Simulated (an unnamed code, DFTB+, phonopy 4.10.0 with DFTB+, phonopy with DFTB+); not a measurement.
# KCaF3 (Pm-3m): a ladder of cost for phonons, part 2 of 4

What does a cheap method lose on the vibrations of KCaF3 (Pm-3m)?

unnamed code; DFT LDA, scalar-relativistic, plane waves, PAW (first level; the others are named where they enter).

So far. Step 4 (Relaxing the cell and atoms): Little changed from the start: no atom moved by 0.005 Å and no cell edge by 0.1 %. Step 5 (Tight relaxation): The pressure is down to 0.004 GPa, small enough for phonons.

**6. Reference phonons by linear response**

Linear response needs no supercell and no finite shift, so it serves as the reference. The response to a field is asked too, for the Born charges and infrared strengths. Its interpolated bands hold the LO-TO term, so only solved modes are compared with the displaced cells.

The input, input.yaml:

```yaml
crystal:
  lattice:
    - [4.3206697805, 0.0, 0.0]
    - [0.0, 4.3206697805, 0.0]
    - [0.0, 0.0, 4.3206697805]
  atoms:
    - { symbol: K, position: [0.5, 0.5, 0.5] }
    - { symbol: Ca, position: [0.0, 0.0, 0.0] }
    - { symbol: F, position: [0.0, 0.5, 0.0] }
    - { symbol: F, position: [0.0, 0.0, 0.5] }
    - { symbol: F, position: [0.5, 0.0, 0.0] }
kpoints:
  mp_grid: { grid: [8, 8, 8] }
hamiltonian:
  xc: lda
scf:
  occupations: { method: fixed }
output:
  eigenvalues: true
phonons:
  method: dfpt
  dielectric: true
  rigid_motions: translations
  qmesh: [2, 2, 2]
  temperatures: { t_max: 1000, t_step: 50 }
  qpath:
    path:
      - [[0.0, 0.0, 0.0], [0.0, 0.5, 0.0], [0.5, 0.5, 0.0], [0.0, 0.0, 0.0], [0.5, 0.5, 0.5], [0.0, 0.5, 0.0]]
      - [[0.5, 0.5, 0.5], [0.5, 0.5, 0.0]]
    npoints: 12
```

Command:

```bash
> dft run input.yaml --threads 2 --pin off --max-ram 5120MiB --backend cpu --events-out ev --progress --plain --runs-dir out
```

Numbers of over 12 decimals in the logs are rounded to 6 here.

Output:

```text
[...]
Crystal: 5 atoms, lattice volume = 80.659 Å³
Basis set: ecut = 420 eV, 1575 PW (Γ), exchange–correlation on 60×60×60 points (8 copies of the dense FFT grid, shifted against one another)
Bands: 25, of which v1, the nominal top of the filled ones, is band 20 counted from 1 (19 counted from 0)
Symmetry: 48 space group operations
k-points: 170 of 512 (irreducible under 2 space group operations, time reversal used)
[...]
SCF iter   1: F=—  HF=-5659.179367 eV  |F-HF|=—  |Δ(HF+E_count)|=         —  Δρ=1.76e-2  dr2=1.82e-1  ethr=1.77e-3  ⟨swp⟩=4.9  Hψ=17134  notcnv=0  defer=369
[...]
SCF iter   8: F=-5659.127328 eV  HF=-5659.127328 eV  |F-HF|=1.27e-11  |Δ(HF+E_count)|=  1.82e-10  Δρ=3.27e-7  dr2=5.62e-11  ethr=1.00e-12  ⟨swp⟩=12.7  Hψ=30700  notcnv=0
SCF 1 converged in 8 iterations: F = -5659.127328 eV  dr2 = 5.62e-11
[...]
DFPT response loops at Γ: preconditioner auto → none (the input reference at scf.mixing.eps_inf says where Resta's filter doesn't serve); β = 0.50; Broyden in place of MSR1
NSCF: frozen V_eff on 35 k-points
[...]
DFPT response loops at q = (0, 0, -0.5) (fractional): preconditioner auto → Resta (q_TF=auto, 2.427 Å⁻¹)  ε∞=3.1 (no band partly filled); β = 1.00, the filter's whole step (`scf.mixing.beta` (0.50) is not read by the response loops at its default; to damp them type it under 1.00, their step now; it binds the ground state too); Broyden in place of MSR1
[...]
SCF converged after 8 iterations
Free energy (F): -5659.127328 eV
[...]
Internal energy: -5659.127328 eV  (E = F + TS)
E sigma→0 (E₀):  -5659.127328 eV
Fermi energy:    1.544704 eV
[...]
--- Band table (eV; the first three rows and the last of 170) ---
  k-point 0: bands = [... 16 lower, 1.0823, 1.4416, 1.4416, 1.4416, 7.8556, 10.5981, 10.5981, 10.5981, ... 1 higher]
  k-point 1: bands = [... 16 lower, 1.0571, 1.2529, 1.4283, 1.4283, 8.0793, 10.6545, 10.7240, 10.7240, ... 1 higher]
  k-point 2: bands = [... 16 lower, 0.9691, 0.9979, 1.4006, 1.4006, 8.6755, 10.8057, 11.0050, 11.0538, ... 1 higher]
  k-point 169: bands = [... 16 lower, 0.0521, 1.5447, 1.5447, 1.5447, 11.4402, 11.4402, 11.4402, 12.1457, ... 1 higher]
--- Phonons (Γ-DFPT): 4 representative perturbations + reference, on 170 of 512 k-points (Σ response iterations 12) ---
  k mesh reduced under 2 symmetry operations, with k and −k counted as one. Each operation leaves every solved perturbation unchanged. A smaller set is not considered because the run solves the response to a homogeneous field
  ASR residual: 2.381e-4 → 0.000e0 eV/Å²; symmetrization residual: 3.440e-6 eV/Å²
  ASR residual per site (eV/Å²): 2.38e-4 2.40e-5 1.98e-4 1.98e-4 1.98e-4
  Γ frequencies (cm⁻¹): -65.61 -65.61 -65.61 -15.00 -15.00 -15.00 0.00 0.00 0.00 173.74 173.74 173.74 471.54 471.54 471.54
  ε∞ (high-frequency dielectric tensor):
        2.138453    -0.000000     0.000000
       -0.000000     2.138453     0.000000
        0.000000     0.000000     2.138453
  softest optical mode at Γ: -65.61 cm⁻¹; the repairs (sum rule, projections) moved no ω² at Γ by more than (1.89 cm⁻¹)²
  Born effective charges Z* (e; rows j = field, columns β = displacement):
    site 0:
         1.18669    0.00000   -0.00000
        -0.00000    1.18669    0.00000
         0.00000    0.00000    1.18669
    site 1:
         2.34306    0.00000    0.00000
         0.00000    2.34306    0.00000
         0.00000    0.00000    2.34306
    site 2:
        -0.91124   -0.00000   -0.00000
         0.00000   -1.70727   -0.00000
         0.00000    0.00000   -0.91124
    site 3:
        -0.91124   -0.00000   -0.00000
         0.00000   -0.91124    0.00000
         0.00000    0.00000   -1.70727
    site 4:
        -1.70727    0.00000    0.00000
         0.00000   -0.91124    0.00000
         0.00000    0.00000   -0.91124
  Z* charge neutrality: 2.056e-6 e pre-enforcement
  k-mesh period / interband length: 34.6 Å / 0.99 Å = 34.89 at k = (0.0000, 0.0000, 0.0000), direct gap 6.414 eV — 14 or more, which is no proof of convergence
  optical modes at Γ without the LO–TO term, one row a degenerate level:
      ω (cm⁻¹)  modes    IR ((D/Å)²/amu)
        -65.61      3             8.0552
        -15.00      3             0.0000
        173.74      3             2.6758
        471.54      3            17.9114
  optical modes at Γ + LO–TO along q̂ = [1.0000, 0.0000, 0.0000]:
      ω (cm⁻¹)  modes    IR ((D/Å)²/amu)
        -65.61      2             5.3701
        -15.00      3             0.0000
        111.81      1             0.5235
        173.74      2             1.7839
        212.19      1             1.2238
        471.54      2            11.9409
        555.66      1             7.8002
  optical modes at Γ + LO–TO along q̂ = [0.0000, 1.0000, 0.0000]:
      ω (cm⁻¹)  modes    IR ((D/Å)²/amu)
        -65.61      2             5.3701
        -15.00      3             0.0000
        111.81      1             0.5235
        173.74      2             1.7839
        212.19      1             1.2238
        471.54      2            11.9409
        555.66      1             7.8002
  optical modes at Γ + LO–TO along q̂ = [0.0000, 0.0000, 1.0000]:
      ω (cm⁻¹)  modes    IR ((D/Å)²/amu)
        -65.61      2             5.3701
        -15.00      3             0.0000
        111.81      1             0.5235
        173.74      2             1.7839
        212.19      1             1.2238
        471.54      2            11.9409
        555.66      1             7.8002
--- Phonons (arbitrary-q DFPT): 4 irreducible q on the 2×2×2 mesh ---
  q = [0.0000, 0.0000, 0.0000] (star 1, of the zone-centre solve; hermiticity 4.76e-7, symmetrization 3.00e-7): -65.61 -65.61 -65.61 -15.00 -15.00 -15.00 -0.00 -0.00 0.00 173.74 173.74 173.74 471.54 471.54 471.54
  q = [0.0000, 0.0000, -0.5000] (star 3, 9 solved perturbations in 975 linear systems a pass and spin channel, the states on 125 of 512 k-point pairs; hermiticity 4.31e-7, symmetrization 9.87e-14): -50.14 -50.14 -28.19 -28.19 53.19 102.21 102.21 112.70 145.21 145.21 148.81 366.34 471.18 471.18 487.65
[...]
sum rule: each row above includes the acoustic sum rule's correction from the zone centre's row sums; it moved no ω² by more than (1.68 cm⁻¹)²
  mesh force constants: q→R imaginary residual 6.17e-18; ASR residual 2.381e-4 → 0.000e0 eV/Å²; symmetrization residual 8.882e-15 eV/Å²
  interpolated dispersion: 75 rows × 15 modes
  density of states and harmonic sums: on the 14×14×14 q-mesh, interpolated from the force constants of a 2×2×2 supercell (with the dipole–dipole term)
  largest difference from the sums on the solved wave vectors: F 1.11e-1 eV, S 1.48e-4 and C_V 3.64e-5 eV/K
  zero-point energy: 0.167666 eV/cell   skipped modes (ω ≤ 0): 499, of them read as no rigid motion or as one in doubt: 496 (4.074e0 modes/cell left out, lowest -112.63 cm⁻¹)   left out of the sums: 2.72e-1 of the cell's modes: C_V's classical limit lies that fraction below 3 k_B per atom; for a crystal, a wire or a layer, F and S can be off by more, and a phonons.interpolated_qmesh denser along its periods is the remedy for the sampling
```

Elapsed: 1.7 min, on 2 threads of AMD EPYC 9R45, shared host; peak memory 1.5 GiB.

Numbers from this step:

| Quantity | Value |
| --- | --- |
| sum-rule residual before enforcement | 2.38e-4 eV/Å² |
| miss of the charge sum rule | 2.06e-6 e |
| lowest frequency on the path | -112.6 cm⁻¹ |
| share of modes beyond 3i cm⁻¹ on the dense interpolated mesh | 0.2693 |
| highest optical zone-centre mode (no LO-TO term) | 471.5 cm⁻¹ |
| lowest optical zone-centre mode | -65.61 cm⁻¹ |
| mean high-frequency dielectric constant | 2.139 |
| largest Born charge in size (third of the trace) | 2.343 e |
| highest mode moved by the LO-TO term | 555.7 cm⁻¹ |
| lowest mode on the q mesh (acoustic ones at the zone centre apart) | -112.6 cm⁻¹ |

Frequencies (cm⁻¹) at each irreducible wavevector; negative means imaginary. Frequencies by wavevector:

| q (fractions) | star | mode 1 | mode 2 | mode 3 | mode 4 | mode 13 | mode 14 | mode 15 |
| --- | --- | --- | --- | --- | --- | --- | --- | --- |
| 0 0 0 | 1 | -65.61 | -65.61 | -65.61 | -15 | 471.5 | 471.5 | 471.5 |
| 0 0 -0.5 | 3 | -50.14 | -50.14 | -28.19 | -28.19 | 471.2 | 471.2 | 487.6 |
| 0 -0.5 -0.5 | 3 | -111.3 | -71.14 | -71.14 | 30.05 | 428.1 | 470.8 | 507.9 |
| -0.5 -0.5 -0.5 | 1 | -112.6 | -112.6 | -112.6 | -49.12 | 427.8 | 427.8 | 523.1 |

No LO-TO term; unit eigenvectors of the mass-weighted matrix. The modes at Γ (shares of kinetic energy by element, %) (negative means imaginary):

| mode | frequency (cm⁻¹) | symmetry | K % | Ca % | F % |
| --- | --- | --- | --- | --- | --- |
| 1 | -65.6 | T1u | 58 | 1 | 41 |
| 2 | -65.6 | T1u | 58 | 1 | 41 |
| 3 | -65.6 | T1u | 58 | 1 | 41 |
| 4 | -15.0 | T2u | 0 | 0 | 100 |
| 5 | -15.0 | T2u | 0 | 0 | 100 |
| 6 | -15.0 | T2u | 0 | 0 | 100 |
| 7 | 0.0 | T1u | 29 | 29 | 42 |
| 8 | 0.0 | T1u | 29 | 29 | 42 |
| 9 | 0.0 | T1u | 29 | 29 | 42 |
| 10 | 173.7 | T1u | 13 | 43 | 45 |
| 11 | 173.7 | T1u | 13 | 42 | 45 |
| 12 | 173.7 | T1u | 13 | 43 | 45 |
| 13 | 471.5 | T1u | 0 | 28 | 72 |
| 14 | 471.5 | T1u | 0 | 28 | 72 |
| 15 | 471.5 | T1u | 0 | 28 | 72 |

Displacements in mode 2 (-65.6 cm⁻¹), the largest set to 1:
```
K1  -0.03 -0.28  1.00
Ca2  0.00  0.03 -0.09
F3   0.02  0.05 -0.84
F4   0.02  0.24 -0.17
F5   0.01  0.24 -0.84
```

Displacements in mode 4 (-15.0 cm⁻¹), the largest set to 1:
```
K1   0.00  0.00  0.00
Ca2  0.00  0.00  0.00
F3   0.06  0.00 -1.00
F4  -0.06  0.01  0.00
F5   0.00 -0.01  1.00
```

Transverse modes; imaginary modes left out. Infrared lines, with heights relative to the strongest:

| position (cm⁻¹) | label | IR intensity ((D/Å)²/amu), degenerate modes summed, relative |
| --- | --- | --- |
| 174 | T1u | 15 |
| 472 | T1u | 100 |

The lowest mode on the 2×2×2 mesh, acoustic ones at Γ apart, is imaginary, 113i cm⁻¹.

**7. Displaced cells, DFTB+ GFN1-xTB**

Moving one atom of a 2×2×2 supercell by 0.01 Å and reading all forces gives a row of force constants; symmetry keeps the number of cells small. Extended tight binding keeps a minimal basis and fitted matrix elements, to save cost against DFT; its parameters were fitted to molecules.

This step: GFN1-xTB tight binding, periodic (DFTB+ 25.1).

The input, forces.py:

```python
import os
import numpy as np
from ase.io import read, write
from ase.units import Rydberg
from ase.calculators.dftb import Dftb
from glob import glob

def calculator(label):
    return Dftb(label=label, directory=label, kpts={'size': (4, 4, 4), 'gamma': True}, Hamiltonian_='xTB', Hamiltonian_Method='GFN1-xTB', Hamiltonian_SCCTolerance=1e-8, Hamiltonian_MaxSCCIterations=200, Hamiltonian_Filling='Fermi { Temperature [K] = 300 }', Hamiltonian_Mixer='Broyden { MixingParameter = 0.1 }')

forces = []
for name in sorted(glob('POSCAR-*')):
    atoms = read(name, format='vasp')
    atoms.calc = calculator(name.replace('POSCAR', 'disp'))
    forces.append(atoms.get_forces())
    print(name, 'energy', round(atoms.get_potential_energy(), 6), 'eV  largest force', round(float(abs(forces[-1]).max()), 5), 'eV/A', flush=True)
np.save('forces.npy', np.array(forces))
```

The input, POSCAR:

```
K  Ca F 
 1.0000000000000000
     4.3206697805059520    0.0000000000000000    0.0000000000000000
     0.0000000000000000    4.3206697805059520   -0.0000000000000000
    -0.0000000000000000   -0.0000000000000000    4.3206697805059520
 K   Ca  F  
   1   1   3
Direct
  0.5000000000000000  0.5000000000000000  0.5000000000000000
 -0.0000000000000000  0.0000000000000000  0.0000000000000000
 -0.0000000000000000  0.5000000000000000 -0.0000000000000000
 -0.0000000000000000 -0.0000000000000000  0.5000000000000000
  0.5000000000000000 -0.0000000000000000 -0.0000000000000000
```

The input, displace.py:

```python
import phonopy
from phonopy.interface.calculator import read_crystal_structure, write_supercells_with_displacements
cell, info = read_crystal_structure('POSCAR', interface_mode='vasp')
ph = phonopy.Phonopy(cell, supercell_matrix=[2, 2, 2], primitive_matrix='P')
ph.generate_displacements(distance=0.01)
write_supercells_with_displacements('vasp', ph.supercell, ph.supercells_with_displacements)
ph.save('phonopy_disp.yaml')
print(len(ph.supercells_with_displacements), 'displaced supercells of', len(ph.supercell), 'atoms')
```

Command:

```bash
> python displace.py
> OMP_NUM_THREADS=2 python forces.py
```

Output:

```text
POSCAR-001 energy -3641.299051 eV  largest force 0.01031 eV/A
POSCAR-002 energy -3641.299852 eV  largest force 0.14889 eV/A
POSCAR-003 energy -3641.299296 eV  largest force 0.04662 eV/A
```

The largest force components lie between 0.010 and 0.15 eV/Å.

**8. From forces to phonons, DFTB+ GFN1-xTB**

Forces over shifts give the constants, symmetry fills in the rest, and the drift of the forces is removed so that the acoustic modes vanish at Γ. Only wavevectors that fit the supercell are exact.

The input, phonons.py:

```python
import numpy as np
import phonopy

ph = phonopy.load('phonopy_disp.yaml', produce_fc=False, is_nac=False)
f = np.load('forces.npy')
ph.forces = f - f.mean(axis=1, keepdims=True)
ph.produce_force_constants()
ph.symmetrize_force_constants()
ph.run_mesh([2, 2, 2], is_gamma_center=True)
m = ph.get_mesh_dict()
for q, w, x in zip(m['qpoints'], m['weights'], m['frequencies']):
    print('q', np.round(q, 4), 'weight', w, 'THz', np.round(x, 3))
ph.run_mesh([15, 15, 15], is_gamma_center=True)
ph.run_thermal_properties(temperatures=[100, 300], cutoff_frequency=0.05)
for t, F, S, C in zip(*ph.thermal_properties.thermal_properties):
    print(f'T {t:.0f} K  F {F:.3f} kJ/mol  S {S:.3f} J/K/mol  Cv {C:.3f} J/K/mol')
```

Command:

```bash
> python phonons.py
```

Output:

```text
<dir> DeprecationWarning: get_mesh_dict() is deprecated. Use the mesh property to access the Mesh result object; its qpoints, weights, frequencies, eigenvectors, and group_velocities attributes replace the dict keys.
  m = ph.get_mesh_dict()
q [0. 0. 0.] weight 1 THz [-13.747 -13.747 -13.747  -9.552  -9.552  -9.552  -4.223  -4.223  -4.223
  -0.      0.      0.      2.645   2.645   2.645]
q [-0.5  0.   0. ] weight 3 THz [-13.856 -12.489 -12.489  -9.47   -9.249  -9.249  -6.311  -6.311  -3.352
  -3.352  -2.762   2.274   2.274   3.588   6.225]
q [-0.5 -0.5  0. ] weight 3 THz [-12.735 -12.735 -10.838  -9.883  -9.257  -9.257  -8.199  -5.168  -2.807
  -2.807  -0.423   2.366   2.952   3.192   3.192]
q [-0.5 -0.5 -0.5] weight 1 THz [-9.886 -9.886 -9.886 -9.045 -9.045 -9.045 -8.289 -8.289 -8.289 -5.186
 -5.186  2.564  2.564  2.564  4.556]
T 100 K  F 0.985 kJ/mol  S 26.534 J/K/mol  Cv 27.362 J/K/mol
T 300 K  F -8.129 kJ/mol  S 59.337 J/K/mol  Cv 31.171 J/K/mol
```

Worked out from the results:

| Item | Value |
| --- | --- |
| share of modes beyond 3i cm⁻¹ on the dense interpolated mesh | 0.7436 |
| lowest frequency on the path | -462.2 cm⁻¹ |
| highest optical zone-centre mode (no LO-TO term) | 88.24 cm⁻¹ |
| lowest optical zone-centre mode | -458.6 cm⁻¹ |
| lowest mode on the q mesh (acoustic ones at the zone centre apart) | -462.2 cm⁻¹ |

No LO-TO term; unit eigenvectors of the mass-weighted matrix. The modes at Γ (shares of kinetic energy by element, %) (negative means imaginary):

| mode | frequency (cm⁻¹) | symmetry | K % | Ca % | F % |
| --- | --- | --- | --- | --- | --- |
| 1 | -458.5 | T1u | 0 | 54 | 46 |
| 2 | -458.5 | T1u | 0 | 54 | 46 |
| 3 | -458.5 | T1u | 0 | 54 | 46 |
| 4 | -318.6 | T2u | 0 | 0 | 100 |
| 5 | -318.6 | T2u | 0 | 0 | 100 |
| 6 | -318.6 | T2u | 0 | 0 | 100 |
| 7 | -140.9 | T1u | 0 | 3 | 97 |
| 8 | -140.9 | T1u | 0 | 3 | 97 |
| 9 | -140.9 | T1u | 0 | 3 | 97 |
| 10 | 0.0 | T1u | 29 | 29 | 42 |
| 11 | 0.0 | T1u | 29 | 29 | 42 |
| 12 | 0.0 | T1u | 29 | 29 | 42 |
| 13 | 88.2 | T1u | 71 | 14 | 15 |
| 14 | 88.2 | T1u | 71 | 14 | 15 |
| 15 | 88.2 | T1u | 71 | 14 | 15 |

Displacements in mode 1 (-458.5 cm⁻¹), the largest set to 1:
```
K1   0.00  0.00  0.03
Ca2  0.00 -0.01  1.00
F3   0.00  0.00 -0.92
F4   0.00  0.01 -0.34
F5   0.00  0.01 -0.92
```

Displacements in mode 14 (88.2 cm⁻¹), the largest set to 1:
```
K1  -0.60  1.00 -0.43
Ca2  0.26 -0.43  0.19
F3   0.23 -0.36  0.17
F4   0.23 -0.39  0.16
F5   0.22 -0.39  0.17
```

Frequencies (cm⁻¹) at each irreducible wavevector; negative means imaginary. Frequencies by wavevector:

| q (fractions) | star | mode 1 | mode 2 | mode 3 | mode 4 | mode 13 | mode 14 | mode 15 |
| --- | --- | --- | --- | --- | --- | --- | --- | --- |
| 0 0 0 | 1 | -458.6 | -458.6 | -458.6 | -318.6 | 88.24 | 88.24 | 88.24 |
| -0.5 0 0 | 3 | -462.2 | -416.6 | -416.6 | -315.9 | 75.87 | 119.7 | 207.6 |
| -0.5 -0.5 0 | 3 | -424.8 | -424.8 | -361.5 | -329.6 | 98.46 | 106.5 | 106.5 |
| -0.5 -0.5 -0.5 | 1 | -329.8 | -329.8 | -329.8 | -301.7 | 85.53 | 85.53 | 152 |

Phonopy, no LO-TO term. The phonon branches at the labelled points (cm⁻¹):

| point | branch 1 | branch 2 | branch 3 | branch 4 | branch 12 | branch 13 | branch 14 | branch 15 |
| --- | --- | --- | --- | --- | --- | --- | --- | --- |
| Γ | -458 | -458 | -458 | -319 | 0 | 88 | 88 | 88 |
| halfway | -438 | -438 | -333 | -317 | -87 | 77 | 77 | 100 |
| X | -462 | -417 | -417 | -316 | 76 | 76 | 120 | 208 |
| halfway | -445 | -393 | -331 | -325 | 74 | 77 | 111 | 153 |
| M | -425 | -425 | -362 | -330 | 79 | 98 | 106 | 106 |
| halfway | -416 | -332 | -329 | -322 | -59 | 77 | 91 | 92 |
| Γ | -458 | -458 | -458 | -319 | 0 | 88 | 88 | 88 |
| halfway | -332 | -332 | -325 | -325 | 56 | 87 | 87 | 92 |
| R | -330 | -330 | -330 | -302 | 86 | 86 | 86 | 152 |
| halfway | -423 | -335 | -329 | -327 | 83 | 84 | 98 | 120 |
| X | -462 | -417 | -417 | -316 | 76 | 76 | 120 | 208 |
| jump to R | -330 | -330 | -330 | -302 | 86 | 86 | 86 | 152 |
| halfway | -394 | -394 | -336 | -330 | 82 | 92 | 92 | 139 |
| M | -425 | -425 | -362 | -330 | 79 | 98 | 106 | 106 |

The phonon density of states has structure finer than the step of the table below, so its rows give means over 20 cm⁻¹, whole bins alone (the curve runs from -469 to 216 cm⁻¹). Peaks (cm⁻¹: height): Ca -369.8: 0.0216, -322.5: 0.0294, -232.0: 0.00794; F -369.8: 0.0172, -309.5: 0.111, -163.1: 0.0391; K 82.3: 0.111.

Phonopy on the run's constants, 13x13x13 mesh, Gaussian sigma 4.9 cm-1. Phonon density of states against wavenumber; means over each step; values in 1/cm⁻¹/cell:

| wavenumber (cm⁻¹) | Ca | F | K |
| --- | --- | --- | --- |
| -440 | 0.00633 | 0.00575 | 1.1e-6 |
| -420 | 0.0127 | 0.0115 | 1.0e-5 |
| -400 | 0.0133 | 0.0116 | 1.0e-5 |
| -380 | 0.0162 | 0.0130 | 1.0e-5 |
| -360 | 0.0152 | 0.0115 | 7.6e-6 |
| -340 | 0.00804 | 0.0131 | 2.2e-6 |
| -320 | 0.0187 | 0.0803 | 2.7e-5 |
| -300 | 0.00320 | 0.0696 | 1.0e-5 |
| -280 | 0.00303 | 0.0240 | 1.0e-5 |
| -260 | 0.00562 | 0.0109 | 2.6e-5 |
| -240 | 0.00780 | 0.0118 | 6.2e-5 |
| -220 | 0.00703 | 0.0114 | 4.7e-5 |
| -200 | 0.00314 | 0.00501 | 4.2e-5 |
| -180 | 0.00298 | 0.00986 | 1.1e-4 |
| -160 | 0.00401 | 0.0345 | 3.0e-4 |
| -140 | 0.00386 | 0.0328 | 3.6e-4 |
| -120 | 0.00336 | 0.0185 | 2.9e-4 |
| -100 | 0.00352 | 0.0140 | 6.4e-4 |
| -80 | 0.00185 | 0.00949 | 6.9e-4 |
| -60 | 7.9e-4 | 0.00594 | 7.7e-4 |
| -40 | 5.6e-4 | 0.00358 | 6.7e-4 |
| -20 | 6.5e-5 | 0.00101 | 1.5e-4 |
| 0 | 1.2e-4 | 2.1e-4 | 1.4e-4 |
| 20 | 8.3e-5 | 1.0e-3 | 2.6e-4 |
| 40 | 4.3e-4 | 0.00389 | 0.00171 |
| 60 | 5.0e-4 | 0.00468 | 0.00751 |
| 80 | 7.0e-4 | 0.00495 | 0.0843 |
| 100 | 0.00126 | 0.00687 | 0.0406 |
| 120 | 0.00136 | 0.00960 | 0.0104 |
| 140 | 9.7e-4 | 0.00570 | 6.5e-4 |
| 160 | 6.4e-4 | 0.00128 | 8.4e-5 |
| 180 | 7.8e-4 | 8.4e-4 | 2.7e-5 |
| 200 | 3.8e-4 | 4.1e-4 | 3.2e-6 |

The thermal lines of the log leave the imaginary modes out and are not taken as results.

The top of the spectrum, reached at another wavevector, goes from 523 cm⁻¹ in the first level to 208 cm⁻¹ in the same cell, which was relaxed with LDA and not with GFN1-xTB.

**9. The two compared: unnamed-code LDA and DFTB+ GFN1-xTB**

Modes are matched by rank at each shared wavevector, so modes of unlike symmetry can be paired where their order differs.

Numbers from this step:

* root-mean-square difference: 345.4 cm⁻¹
* largest difference: 498.9 cm⁻¹

The 12 of 57 modes that differ most. Frequencies side by side:

| q (reciprocal lattice) | mode | unnamed-code LDA (cm⁻¹) | DFTB+ GFN1-xTB (cm⁻¹) |
| --- | --- | --- | --- |
| 0 0 0 | 1 | -65.61 | -458.6 |
| 0 0 0 | 2 | -65.61 | -458.6 |
| 0 0 -0.5 | 1 | -50.14 | -462.2 |
| 0 0 -0.5 | 6 | 102.2 | -308.5 |
| 0 0 -0.5 | 13 | 471.2 | 75.87 |
| 0 -0.5 -0.5 | 7 | 125.6 | -273.5 |
| 0 -0.5 -0.5 | 15 | 507.9 | 106.5 |
| -0.5 -0.5 -0.5 | 7 | 193.8 | -276.5 |
| -0.5 -0.5 -0.5 | 8 | 193.8 | -276.5 |
| -0.5 -0.5 -0.5 | 9 | 193.8 | -276.5 |
| -0.5 -0.5 -0.5 | 10 | 326 | -173 |
| -0.5 -0.5 -0.5 | 11 | 326 | -173 |

Differences on the mesh leave out the acoustic modes at Γ and count each listed wavevector once.

The largest difference on the solved modes is 498.9 cm⁻¹, 95 % of the first level's highest frequency, between 326 and 173i cm⁻¹ as paired by rank.

(Part 2 of 4 ends here.)

[Host names and launcher messages were left out of these logs when they were recorded.]

[Logs are printed without paths, hosts, clocks, repeated set-up lines and the standing remarks that a program may print on its own settings, such as how far it seeks lower states.]

[Hosts, paths, dates, database ids (printed as entryN), source tags and the programs' standing remarks are cut or masked in the printed files.]
